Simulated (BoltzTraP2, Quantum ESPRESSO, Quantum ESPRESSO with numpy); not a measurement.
# Band extrema and thermoelectric coefficients of GaN, part 3 of 3

Aim: where do the bands of GaN have their extrema, how heavy are electrons and holes, and what Seebeck coefficient follows?

Quantum ESPRESSO 7.5; DFT PBEsol, scalar-relativistic, plane waves, PseudoDojo norm-conserving pseudopotentials.

So far, gap on the ground-state mesh (eV): step 2 (a first look on a coarse mesh) 1.95; step 3 (ground state) 1.95.

The database entry behind the starting cell differs from later determinations by our own check (about 0.3 % short, ideal inner coordinate), so it need not match the best structure at ambient conditions.

**7. BoltzTraP2**

A public code on the same bands checks the own sums.

This step: DFT PBEsol, scalar-relativistic, plane waves, PseudoDojo norm-conserving pseudopotentials; rigid bands, constant relaxation time (BoltzTraP2 26.3.1).

Launch:

```console
$ btp2 -vv -n 8 interpolate -m 8 -e -0.2 -E 0.2 x.save
$ btp2 -vv -n 8 integrate interpolation.bt2 300:1000:300
```

Elapsed: 6.8 s, on 8 threads of Arm Neoverse V2, shared host; peak memory 0.64 GiB; 8.8 s of CPU time.

Resolved: 1.6 or more steps of the interpolation mesh to the thermal or Fermi wavevector, and some 400 points in the thermal shell; interpolated between the rows of .condtens and .halltens to the stated doping; y agrees with x. Transport, by row:

```
T (K)  doping (cm^-3, + holes)  mu - E_VBM (eV)  S x (uV/K)  S z (uV/K)  sigma/tau x (1/(Ω m s))  sigma/tau z (1/(Ω m s))  kappa_e/tau x (W/(m K s))  kappa_e/tau z (W/(m K s))  R_H xyz, B along z (cm³/C)  resolved by the mesh
  300                 -1.00e21            3.148         -17        -9.1                  6.00e19                  6.85e19                    4.31e14                    4.57e14                    -0.00622                   yes
  300                 -3.00e20            2.622        -9.4       -18.1                  2.59e19                  2.87e19                    1.84e14                    1.96e14                     -0.0208                    no
  300                 -1.00e20            2.321         -34       -25.5                  1.10e19                  1.24e19                    7.64e13                    8.54e13                     -0.0622                    no
  300                 -3.00e19             2.13       -53.7       -61.5                  3.88e18                  4.08e18                    2.78e13                    3.05e13                      -0.207                    no
  300                 -1.00e19            2.035      -104.7      -117.6                  1.40e18                  1.47e18                    9.05e12                    8.81e12                      -0.621                    no
  300                 -1.00e18            1.935      -270.2      -261.7                  1.39e17                  1.52e17                    8.50e11                    9.26e11                       -6.63                    no
  300                  1.00e18           0.1166       606.8       616.7                  1.99e16                  1.48e16                    1.16e11                    9.78e10                        9.76                   yes
  300                  1.00e19           0.0562       409.4       419.7                  1.99e17                  1.48e17                    1.16e12                    9.84e11                       0.971                   yes
  300                  3.00e19           0.0258       316.8       327.8                  5.95e17                  4.46e17                    3.52e12                    2.97e12                        0.32                   yes
  300                  1.00e20          -0.0119         220       232.6                  1.97e18                  1.50e18                    1.20e13                    1.01e13                      0.0922                   yes
  300                  3.00e20          -0.0575       142.6       156.9                  5.82e18                  4.62e18                    3.73e13                    3.17e13                      0.0286                   yes
  300                  1.00e21           -0.139        80.7          91                  1.90e19                  1.73e19                    1.30e14                    1.16e14                     0.00869                   yes
  600                 -1.00e21            3.144       -18.1       -18.7                  5.96e19                  6.59e19                    8.71e14                    9.55e14                    -0.00628                   yes
  600                 -3.00e20            2.617         -31       -33.3                  2.55e19                  2.79e19                    3.71e14                    4.06e14                      -0.021                   yes
  600                 -1.00e20            2.312       -57.2       -56.1                  1.07e19                  1.19e19                    1.49e14                    1.62e14                      -0.063                   yes
  600                 -3.00e19            2.116      -109.1      -111.3                  3.78e18                  4.09e18                    4.73e13                    5.15e13                      -0.207                    no
  600                 -1.00e19            2.008      -180.1        -183                  1.33e18                  1.42e18                    1.57e13                    1.69e13                      -0.626                    no
  600                 -1.00e18            1.862      -364.7      -365.5                  1.36e17                  1.44e17                    1.54e12                    1.69e12                       -6.37                   yes
  600                  1.00e18           0.2905       707.2       723.5                  1.94e16                  1.63e16                    2.27e11                    2.02e11                         8.9                   yes
  600                  1.00e19           0.1709       509.2       525.5                  1.94e17                  1.63e17                    2.29e12                    2.03e12                       0.889                   yes
  600                  3.00e19           0.1129       415.3       431.5                  5.82e17                  4.90e17                    6.87e12                    6.11e12                       0.296                   yes
  600                  1.00e20           0.0464       314.1         330                  1.94e18                  1.64e18                    2.30e13                    2.05e13                      0.0881                   yes
  600                  3.00e20          -0.0223         226       240.8                  5.78e18                  5.04e18                    7.00e13                    6.26e13                       0.029                   yes
  600                  1.00e21          -0.1228       140.3       150.1                  1.92e19                  1.79e19                    2.41e14                    2.22e14                      0.0087                   yes
  900                 -1.00e21            3.137       -26.8       -27.6                  5.93e19                  6.54e19                    1.29e15                    1.42e15                     -0.0063                   yes
  900                 -3.00e20            2.607       -47.3       -48.4                  2.53e19                  2.77e19                    5.37e14                    5.91e14                     -0.0211                   yes
  900                 -1.00e20            2.298       -83.6       -83.2                  1.05e19                  1.16e19                    2.08e14                    2.26e14                     -0.0632                   yes
  900                 -3.00e19            2.091      -149.8      -151.9                  3.61e18                  3.92e18                    6.45e13                    6.99e13                      -0.209                    no
  900                 -1.00e19            1.965      -229.9      -232.4                  1.26e18                  1.36e18                    2.14e13                    2.32e13                       -0.63                   yes
  900                 -1.00e18            1.766      -420.6      -422.8                  1.29e17                  1.38e17                    2.13e12                    2.32e12                       -6.34                   yes
  900                  1.00e18           0.4865       764.2       777.6                  1.93e16                  1.74e16                    3.30e11                    3.02e11                        8.75                   yes
  900                  1.00e19           0.3075       566.1       579.5                  1.93e17                  1.74e17                    3.33e12                    3.05e12                       0.875                   yes
  900                  3.00e19           0.2213       471.8       485.1                  5.78e17                  5.22e17                    1.00e13                    9.16e12                       0.291                   yes
  900                  1.00e20           0.1246       369.3       382.2                  1.93e18                  1.75e18                    3.35e13                    3.07e13                      0.0873                   yes
  900                  3.00e20             0.03       277.9       289.8                  5.78e18                  5.31e18                    1.01e14                    9.33e13                       0.029                   yes
  900                  1.00e21          -0.0949         184       192.6                  1.92e19                  1.83e19                    3.46e14                    3.26e14                     0.00868                   yes
```

Where its mesh resolves the carriers it lies within 6 µV/K of the own sums, in the mean over directions.

**8. What came out**

| Quantity | Value |
| --- | --- |
| gap | 1.949 eV, direct |
| valence-band maximum | Γ |
| conduction-band minimum | Γ |
| electron masses (mₑ) | 0.163, 0.177, 0.177 |
| hole masses along [100], from the top branch down (mₑ) | 2.21, 0.175, 1.3 |
| hole masses along [001], from the top branch down (mₑ) | 2.03, 2.03, 0.144 |
| Seebeck coefficient at 300 K, n-type 1e19 cm⁻³ (x, y, z) | -107, -107, -107 µV/K |
| Seebeck coefficient at 300 K, p-type 1e19 cm⁻³ (x, y, z) | 407, 407, 423 µV/K |

**Reading.** GaN has a direct gap of 1.95 eV at this level, from Γ to Γ, with conductivity masses of 0.17 mₑ (from the curvature) for electrons and 1.6 mₑ (thermal average) for holes. The conduction valley is nearly isotropic. The valence top is 2-fold degenerate, so holes have several branches whose masses depend on direction. At 1e20 cm⁻³ and 300 K the power factor over τ is larger for holes, by a factor of 9.6; equal relaxation times are assumed, which favours heavy bands. BoltzTraP2 and the finer own interpolation differ by 0 µV/K in the median over 26 shared points, 6 at most. In a two-band k·p picture mₑ/m* = 1 + E_P/E_g, which gives a Kane energy of 9 eV: the mass scales with the gap, so a level that opens the gap makes the electrons heavier. Between 1e17 and 1e18 cm⁻³ the Seebeck coefficient of holes falls by 198 µV/K, the (k/e) ln 10 = 198 µV/K a decade of a non-degenerate gas. Semilocal functionals usually give gaps that are too small, and light masses that are too light along with them. Spin–orbit coupling is left out, which can shift and split bands of the heavier elements.

Calculation against experiment:

| quantity | measured | PBEsol PseudoDojo norm-conserving, Quantum ESPRESSO |
| --- | --- | --- |
| band gap (direct gap) (eV) | 3.4 | 1.95 (-1.45 eV) |
| effective mass (band mass at the minimum) (m_e) | 0.2 | 0.17 (-14.0 %) |

Measured values from arxiv:2008.11387 (2020) and arxiv:cond-mat/0501724 (2005).

Verdict: The band gap is off by -1.45 eV: a clear miss. Local and semilocal functionals usually give gaps below the measured ones. Zero-point and thermal motion shift the measured gap. The effective mass is off by -14.0 %: fair agreement.

[Launcher and loader lines and one remark on files are left out of these logs.]

[Logs are printed without paths, hosts, clocks, repeated set-up lines and the standing remarks that a program may print on its own settings, such as how far it seeks lower states.]

[Hosts, paths, dates, database ids (printed as entryN), source tags and the programs' standing remarks are cut or masked in the printed files.]
